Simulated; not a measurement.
**Monolayer T-CdI2: surface electronic structure**

Aim: the bands that angle-resolved photoemission would see on monolayer T-CdI2, and the vacuum level.

Program: an electronic-structure code. Level of theory: DFT, PBEsol, plane-wave PAW, default files, scalar-relativistic, in the first sound run; inputs show where later runs differ. Results are calculated unless marked as measured.

**1. Set-up**

The cell holds 3 atoms: 2 I and 1 Cd. Its edges and angles: a = 4.332 Å, b = 4.332 Å, c = 18.456 Å, α = 90.0°, β = 90.0°, γ = 120.0°. It derives from CdI2. How the cell was made: sheets cut from a layered crystal; 1 sheet. Regions: L1, 1 atom (1 I); L2, 1 atom (1 Cd); L3, 1 atom (1 I). Vacuum lies along c.

**2. Relaxing the atoms**

The cut or typed positions aren't at rest, and spectra shift with geometry, so the relaxation comes first. A dispersion term is on.

input.yaml

```yaml
crystal:
  lattice:
    - [4.332251713, 0.0, 0.0]
    - [-2.166125857, 3.751840039, 0.0]
    - [0.0, 0.0, 18.4559570948]
  atoms:
    - { symbol: I, position: [0.0, 0.0, 0.593627144] }
    - { symbol: Cd, position: [0.333333333, 0.666666667, 0.499992838] }
    - { symbol: I, position: [0.666666667, 0.333333333, 0.406372856] }
kpoints:
  mp_grid: { grid: [6, 6, 1] }
scf:
  occupations: { method: fermi_dirac, width: 0.02 }
  n_extra_bands: 8
hamiltonian:
  xc: pbesol
  pseudopotentials: { kind: paw }
  dispersion: d3bj
output:
  forces: true
  write_potential: true
  volumetric_format: []
relax:
  f_tol: 0.03
  max_steps: 45
```

On the command line:

```console
$ dft run input.yaml --threads 2 --pin off --max-ram 4096MiB --backend cpu --events-out ev --progress --plain --runs-dir out
```

Numbers of over 12 decimals in the logs are rounded to 6 here.

What it wrote:

```text
Warning: the atoms were moved onto the symmetric positions of the space group found under crystal.symmetry.tolerance 1.0e-5 (fractional; no operation is sought that the atoms, as they stand in a round, miss by more than twice it, and no atom is moved by as much as it), and the run uses the moved positions. Before a round's move an operation carried an atom to 1.76e-4 Å from where it should land, the largest such dist [...]
scf.n_extra_bands = 8 over 27 filled bands (N_el = 54.0): the run solves 35 bands
Engine: dft, aarch64-unknown-linux-gnu
Pseudopotentials: kind: paw
Pseudopotential: I, paw, valence charge 17, recommended cutoff 420 eV (normal), I.paw
Pseudopotential: Cd, paw, valence charge 20, recommended cutoff 420 eV (normal), Cd.paw
Functional definition: PBEsol
  exchange = pbesol_x
  correlation = pbesol_c
Crystal: 3 atoms, lattice volume = 299.982 Å³
Basis set: ecut = 420 eV, 5899 PW (Γ), exchange–correlation on 60×60×250 points (8 copies of the dense FFT grid, shifted against one another)
Bands: 35, of which v1, the nominal top of the filled ones, is band 27 counted from 1 (26 counted from 0)
Symmetry: 12 space group operations
Space group: P-3m1 (ITA 164), of the structure as read, at distance tolerance 6.7e-5 Å
k-points: 7 of 36
Non-local potential: I, projectors of the file, l = 0: 2, l = 1: 2, l = 2: 2, l = 3: 2
Non-local potential: Cd, projectors of the file, l = 0: 3, l = 1: 2, l = 2: 2, l = 3: 1
PAW form: soft (Blöchl's): semilocal exchange-correlation on the pseudo side does not see the compensation charge
PAW frozen core: I, regenerated for the run's functional, and the local potential with it (the file was generated under x = pbe(κ = 0.804, μ = 0.219515), c = pbe(β = 0.066725))
PAW frozen core: Cd, regenerated for the run's functional, and the local potential with it (the file was generated under x = pbe(κ = 0.804, μ = 0.219515), c = pbe(β = 0.066725))
PAW one-centre angular grid: I, 590 points (default); XC on 64 Gauss nodes
PAW one-centre angular grid: Cd, 590 points (default); XC on 64 Gauss nodes
Initial density: superposition of atomic densities (neutral atoms: chi_scale 0, normalization atom), corrected by the library's trained network
Initial wavefunctions: pseudopotential atomic-orbital guess
Functional: x = pbesol(κ = 0.804, μ = 0.123457), c = pbesol(β = 0.046)
SCF iter   1: F=—  HF=-23050.847187 eV  |F-HF|=—  |Δ(HF+E_count)|=         —  Δρ=1.84e-3  dr2=1.03e-2  ethr=1.77e-3  ⟨swp⟩=10.7  Hψ=1310  notcnv=0
preconditioner: auto → Resta (q_TF=auto, 2.050 Å⁻¹)  ε∞=1.9  [insulator: Δε(μ)=2.394 eV  Ē_g=11.632 eV  σ=0.020 eV  W_gap=1.00  n_scr=54 (ndim 8)  ℏωp=10.9 eV  f_vac=0.634  D(μ)=0.00/eV (n_scr^D=0)  ε∞_Penn≈1.9  vacuum switching on, ρ_ref=9.8e-3 e/Å³]
SCF iter   2: F=—  HF=-23050.845129 eV  |F-HF|=—  |Δ(HF+E_count)|=   2.06e-3  Δρ=8.14e-4  dr2=4.12e-3  ethr=1.91e-5  ⟨swp⟩=4.0  Hψ=598  notcnv=0  defer=18
SCF iter   3: F=—  HF=-23050.845316 eV  |F-HF|=—  |Δ(HF+E_count)|=   1.87e-4  Δρ=4.83e-4  dr2=2.46e-3  ethr=7.62e-6  ⟨swp⟩=3.6  Hψ=390  notcnv=0  defer=18
SCF iter   4: F=—  HF=-23050.844719 eV  |F-HF|=—  |Δ(HF+E_count)|=   5.97e-4  Δρ=1.43e-4  dr2=6.11e-5  ethr=4.56e-6  ⟨swp⟩=3.1  Hψ=342  notcnv=0  defer=18
iter 5 did not close the SCF: its close was put off for the readings that it lacked (scf_convergence_deferred on its scf_iter line)
SCF iter   5: F=-23050.844749 eV  HF=-23050.844749 eV  |F-HF|=6.45e-7  |Δ(HF+E_count)|=   2.95e-5  Δρ=4.05e-5  dr2=8.76e-6  ethr=1.13e-7  ⟨swp⟩=2.0  Hψ=338  notcnv=0  defer=18
SCF iter   6: F=-23050.844752 eV  HF=-23050.844752 eV  |F-HF|=2.71e-7  |Δ(HF+E_count)|=   3.42e-6  Δρ=7.38e-6  dr2=1.98e-7  ethr=1.62e-8  ⟨swp⟩=8.9  Hψ=1648  notcnv=0
SCF 1 converged in 6 iterations: F = -23050.844752 eV  dr2 = 1.98e-7
  greatest PAW one-centre occupation: 1.000 electrons in one spin orbital (limit 2), on the Cd atom at site 1 (counted from 0), in its partial waves of l = 0
relax step   1: F+E_penalty+E_count = -23050.84475235 eV  Δ(F+E_penalty+E_count) = +0.000e0 eV  max|allowed force component| = 3.849e-1 eV/Å  Δτ_max = 0.0000 Å  (6 SCF iters, dr2 threshold 2.25e-5 eV, accepted)
Initial density: handed on by an earlier stage of this run
Initial wavefunctions: those handed on with the density
iter 1 solved again at ethr=1.32e-5 eV; its pass at ethr=3.10e-3 eV (dr2=7.14e-3 eV) is discarded
SCF iter   1: F=—  HF=-23050.870184 eV  |F-HF|=—  |Δ(HF+E_count)|=         —  Δρ=2.22e-3  dr2=1.18e-2  ethr=1.32e-5  ⟨swp⟩=2.1  Hψ=1107  notcnv=0  defer=18
eigensolver tolerance schedule calibrated: the retry pair's looser diagonalisation under-reported the residual by θ = 0.39 (0.17/decade); ethr = c·dr2/N_el runs at the constant in force after the calibration composes with the one it found (an armed cap, an earlier calibration), c = 3.6e-2
preconditioner: auto → Resta (q_TF=auto, 2.050 Å⁻¹)  ε∞=1.9  [insulator: Δε(μ)=2.624 eV  Ē_g=11.828 eV  σ=0.020 eV  W_gap=1.00  n_scr=54 (ndim 8)  ℏωp=10.9 eV  f_vac=0.648  D(μ)=0.00/eV (n_scr^D=0)  ε∞_Penn≈1.9  vacuum switching on, ρ_ref=1.0e-2 e/Å³]
SCF iter   2: F=—  HF=-23050.867478 eV  |F-HF|=—  |Δ(HF+E_count)|=   2.71e-3  Δρ=1.06e-3  dr2=2.00e-3  ethr=7.87e-6  ⟨swp⟩=3.7  Hψ=388  notcnv=0  defer=18
SCF iter   3: F=—  HF=-23050.867115 eV  |F-HF|=—  |Δ(HF+E_count)|=   3.63e-4  Δρ=3.22e-4  dr2=3.38e-4  ethr=1.33e-6  ⟨swp⟩=2.0  Hψ=382  notcnv=0  defer=18
SCF iter   4: F=—  HF=-23050.867065 eV  |F-HF|=—  |Δ(HF+E_count)|=   4.95e-5  Δρ=6.12e-5  dr2=1.14e-5  ethr=2.25e-7  ⟨swp⟩=2.0  Hψ=388  notcnv=0  defer=18
SCF iter   5: F=-23050.867070 eV  HF=-23050.867070 eV  |F-HF|=4.28e-7  |Δ(HF+E_count)|=   5.05e-6  Δρ=2.66e-5  dr2=1.73e-6  ethr=6.18e-9  ⟨swp⟩=11.0  Hψ=1921  notcnv=0
SCF 2 converged in 5 iterations: F = -23050.867070 eV  dr2 = 1.73e-6
relax step   2: F+E_penalty+E_count = -23050.86706992 eV  Δ(F+E_penalty+E_count) = -2.232e-2 eV  max|allowed force component| = 2.387e-1 eV/Å  Δτ_max = 0.1315 Å  (5 SCF iters, dr2 threshold 9.26e-6 eV, accepted)
SCF iter   1: F=—  HF=-23050.878239 eV  |F-HF|=—  |Δ(HF+E_count)|=         —  Δρ=7.15e-4  dr2=1.07e-3  ethr=2.22e-5  ⟨swp⟩=6.0  Hψ=741  notcnv=0  defer=18
preconditioner: auto → Resta (q_TF=auto, 2.050 Å⁻¹)  ε∞=1.9  [insulator: Δε(μ)=2.589 eV  Ē_g=11.752 eV  σ=0.020 eV  W_gap=1.00  n_scr=54 (ndim 8)  ℏωp=10.9 eV  f_vac=0.644  D(μ)=0.00/eV (n_scr^D=0)  ε∞_Penn≈1.9  vacuum switching on, ρ_ref=1.0e-2 e/Å³]
SCF iter   2: F=—  HF=-23050.878028 eV  |F-HF|=—  |Δ(HF+E_count)|=   2.11e-4  Δρ=3.51e-4  dr2=2.00e-4  ethr=1.99e-6  ⟨swp⟩=1.6  Hψ=309  notcnv=0  defer=18
SCF iter   3: F=—  HF=-23050.877994 eV  |F-HF|=—  |Δ(HF+E_count)|=   3.41e-5  Δρ=8.79e-5  dr2=3.13e-5  ethr=3.71e-7  ⟨swp⟩=3.0  Hψ=388  notcnv=0  defer=18
SCF iter   4: F=-23050.877989 eV  HF=-23050.877989 eV  |F-HF|=3.20e-7  |Δ(HF+E_count)|=   4.76e-6  Δρ=2.23e-5  dr2=1.39e-6  ethr=6.59e-9  ⟨swp⟩=9.1  Hψ=1714  notcnv=0
SCF 3 converged in 4 iterations: F = -23050.877989 eV  dr2 = 1.39e-6
relax step   3: F+E_penalty+E_count = -23050.87798944 eV  Δ(F+E_penalty+E_count) = -1.092e-2 eV  max|allowed force component| = 2.462e-2 eV/Å  Δτ_max = 0.0419 Å  (4 SCF iters, dr2 threshold 3.56e-6 eV, accepted)
iter 1 solved again at ethr=2.57e-9 eV; its pass at ethr=3.10e-3 eV (dr2=1.39e-6 eV) is discarded
SCF iter   1: F=—  HF=-23050.877991 eV  |F-HF|=—  |Δ(HF+E_count)|=         —  Δρ=2.23e-5  dr2=1.39e-6  ethr=2.57e-9  ⟨swp⟩=1.0  Hψ=658  notcnv=0  defer=18
preconditioner: auto → Resta (q_TF=auto, 2.050 Å⁻¹)  ε∞=1.9  [insulator: Δε(μ)=2.582 eV  Ē_g=11.756 eV  σ=0.020 eV  W_gap=1.00  n_scr=54 (ndim 8)  ℏωp=10.9 eV  f_vac=0.644  D(μ)=0.00/eV (n_scr^D=0)  ε∞_Penn≈1.9  vacuum switching on, ρ_ref=1.0e-2 e/Å³]
SCF iter   2: F=—  HF=-23050.877989 eV  |F-HF|=—  |Δ(HF+E_count)|=   1.32e-6  Δρ=1.19e-5  dr2=3.76e-7  ethr=2.57e-9  ⟨swp⟩=2.1  Hψ=289  notcnv=0  defer=18
SCF iter   3: F=—  HF=-23050.877990 eV  |F-HF|=—  |Δ(HF+E_count)|=   2.82e-7  Δρ=4.54e-6  dr2=1.08e-7  ethr=6.96e-10  ⟨swp⟩=2.0  Hψ=291  notcnv=0  defer=18
SCF iter   4: F=-23050.877990 eV  HF=-23050.877990 eV  |F-HF|=2.15e-9  |Δ(HF+E_count)|=   1.03e-8  Δρ=5.74e-7  dr2=1.17e-9  ethr=1.85e-10  ⟨swp⟩=9.4  Hψ=1357  notcnv=0
SCF 4 converged in 4 iterations: F = -23050.877990 eV  dr2 = 1.17e-9
relax step   4: F+E_penalty+E_count = -23050.87798971 eV  Δ(F+E_penalty+E_count) = -2.756e-7 eV  max|allowed force component| = 2.477e-2 eV/Å  Δτ_max = 0.0000 Å  (4 SCF iters, accepted)
NSCF: frozen V_eff on 7 k-points
the band table was solved once a step of the walk had ended and its energy, with any forces and stress, was formed, with the checks that follow a solve (1442 applications of the Hamiltonian). They found nothing against the state; the energy, forces and stress were not computed again (output.eigenvalues in the input reference)
SCF converged after 4 iterations
Free energy (F): -23050.877990 eV
Harris-Foulkes:  -23050.877990 eV  (|F-HF|=2.15e-9)
Internal energy: -23050.877990 eV  (E = F + TS)
E sigma→0 (E₀):  -23050.877990 eV
Fermi energy:    -0.740491 eV
--- Per-component energies (eV) ---
  E_band       = -1692.438242
  E_kinetic    = 882.232662
  E_local      = -34636.775895  (includes V_loc(G=0)·N_el)
  E_nonlocal   = -140.139090
  E_hartree    = 17026.572712
  E_xc         = -428.271128
  E_vxc        = -475.814149  (∫ρ·V_xc dr)
  E_paw        = -13487.884693  (= ΣΔE_a)
  E_vpaw       = -1375.086405  (= ΣTr[D̂ρ^β])
  E_aug_tail   = 0.000047  (compensation charges beyond the density's cutoff)
  E_ewald      = 7732.828369
  E_disp       = -0.607218  (pairwise vdW)
  E_core_change = 1.166244  (= ΣΔE_core)
  E_smearing   = -0.000000  (= −TS)
  E_closure    = 0.000000  (closes the sum)
  Σ components = -23050.877990   (vs F -23050.877990, Δ=0.00e0)
--- Forces (eV/Å), atoms counted from 1 ---
  atom   1  I      0.00000000    -0.00000000     0.02476974
  atom   2  Cd     0.00000000     0.00000000     0.00000000
  atom   3  I      0.00000000     0.00000000    -0.02476974
  max |Σ_I F_I| component: 2.31e-18 eV/Å
--- Band table (eV; the first three rows and the last of 7) ---
  k-point 0: bands = [... 23 lower, -2.3621, -2.3621, -2.0761, -2.0761, 0.7958, 2.3189, 4.0760, 4.0836, ... 4 higher]
  k-point 1: bands = [... 23 lower, -2.7230, -2.6602, -2.5030, -2.0393, 1.2964, 2.9844, 3.7451, 4.2934, ... 4 higher]
  k-point 2: bands = [... 23 lower, -3.2990, -3.2284, -2.3561, -2.1125, 0.9009, 3.1942, 4.3406, 4.9969, ... 4 higher]
  k-point 6: bands = [... 23 lower, -4.2999, -3.8867, -2.4374, -2.4374, 1.2937, 4.4200, 4.4200, 5.6455, ... 4 higher]
--- Relaxed structure (4 steps of the walk, 4 accepted, 0 SCFs on fresh bases) ---
  F+E_penalty+E_count = -23050.87798971 eV   max|allowed force component| = 2.477e-2 eV/Å
  atoms:
    - { symbol: I, position: [-2.2095264929107365e-18, -1.767621194389791e-18, 0.588772] }
    - { symbol: Cd, position: [0.333333, 0.666667, 0.5] }
    - { symbol: I, position: [0.666667, 0.333333, 0.411228] }
```

Wall time 7.7 s (2 threads of Arm Neoverse V2, shared host); peak memory 0.52 GiB; 14 s of CPU time.

Step by step:

| step | energy less that of the first step (eV) | largest force component (eV/Å) |
| --- | --- | --- |
| 1 | 0.0000 | 0.3849 |
| 2 | -0.0223 | 0.2387 |
| 3 | -0.0332 | 0.0246 |
| 4 | -0.0332 | 0.0248 |

The run keeps the 12 symmetry operations that it works with, so distortions that break them were not tested.

The atoms that moved most (Å):

| atom | dx | dy | dz | length |
| --- | --- | --- | --- | --- |
| I1 | 0.000 | 0.000 | -0.090 | 0.090 |
| I3 | 0.000 | 0.000 | 0.090 | 0.090 |

Final coordinates:

```xyz
3
Lattice="4.3323 0.0000 0.0000 -2.1661 3.7518 0.0000 0.0000 0.0000 18.4560" Properties=species:S:1:pos:R:3
I     0.0000    0.0000   10.8664
Cd    0.0000    2.5012    9.2280
I     2.1661    1.2506    7.5896
```

Numbers from this step:

- free energy: -23050.8780 eV
- Fermi energy: -0.7405 eV
- symmetry operations: 12
- gap on the k-mesh: 2.582 eV
- ionisation potential, upper face: 6.477 eV
- upper vacuum level less the lowest empty level (Kohn–Sham affinity): 3.895 eV
- ionisation potential, lower face: 6.477 eV

The relaxation ends 11 meV an atom lower, with a largest force component of 0.025 eV/Å.

(Part 1 of 4 ends here.)

[Logs are printed without paths, hosts, clocks, repeated set-up lines and the standing remarks that a program may print on its own settings, such as how far it seeks lower states.]

[Hosts, paths, dates, database ids (printed as entryN), source tags and the programs' standing remarks are cut or masked in the printed files.]

[Maps of the electrostatic potential energy from the program leave out the sawtooth potential of an applied field or a dipole correction, so their vacuum need not be flat; work functions include it.]
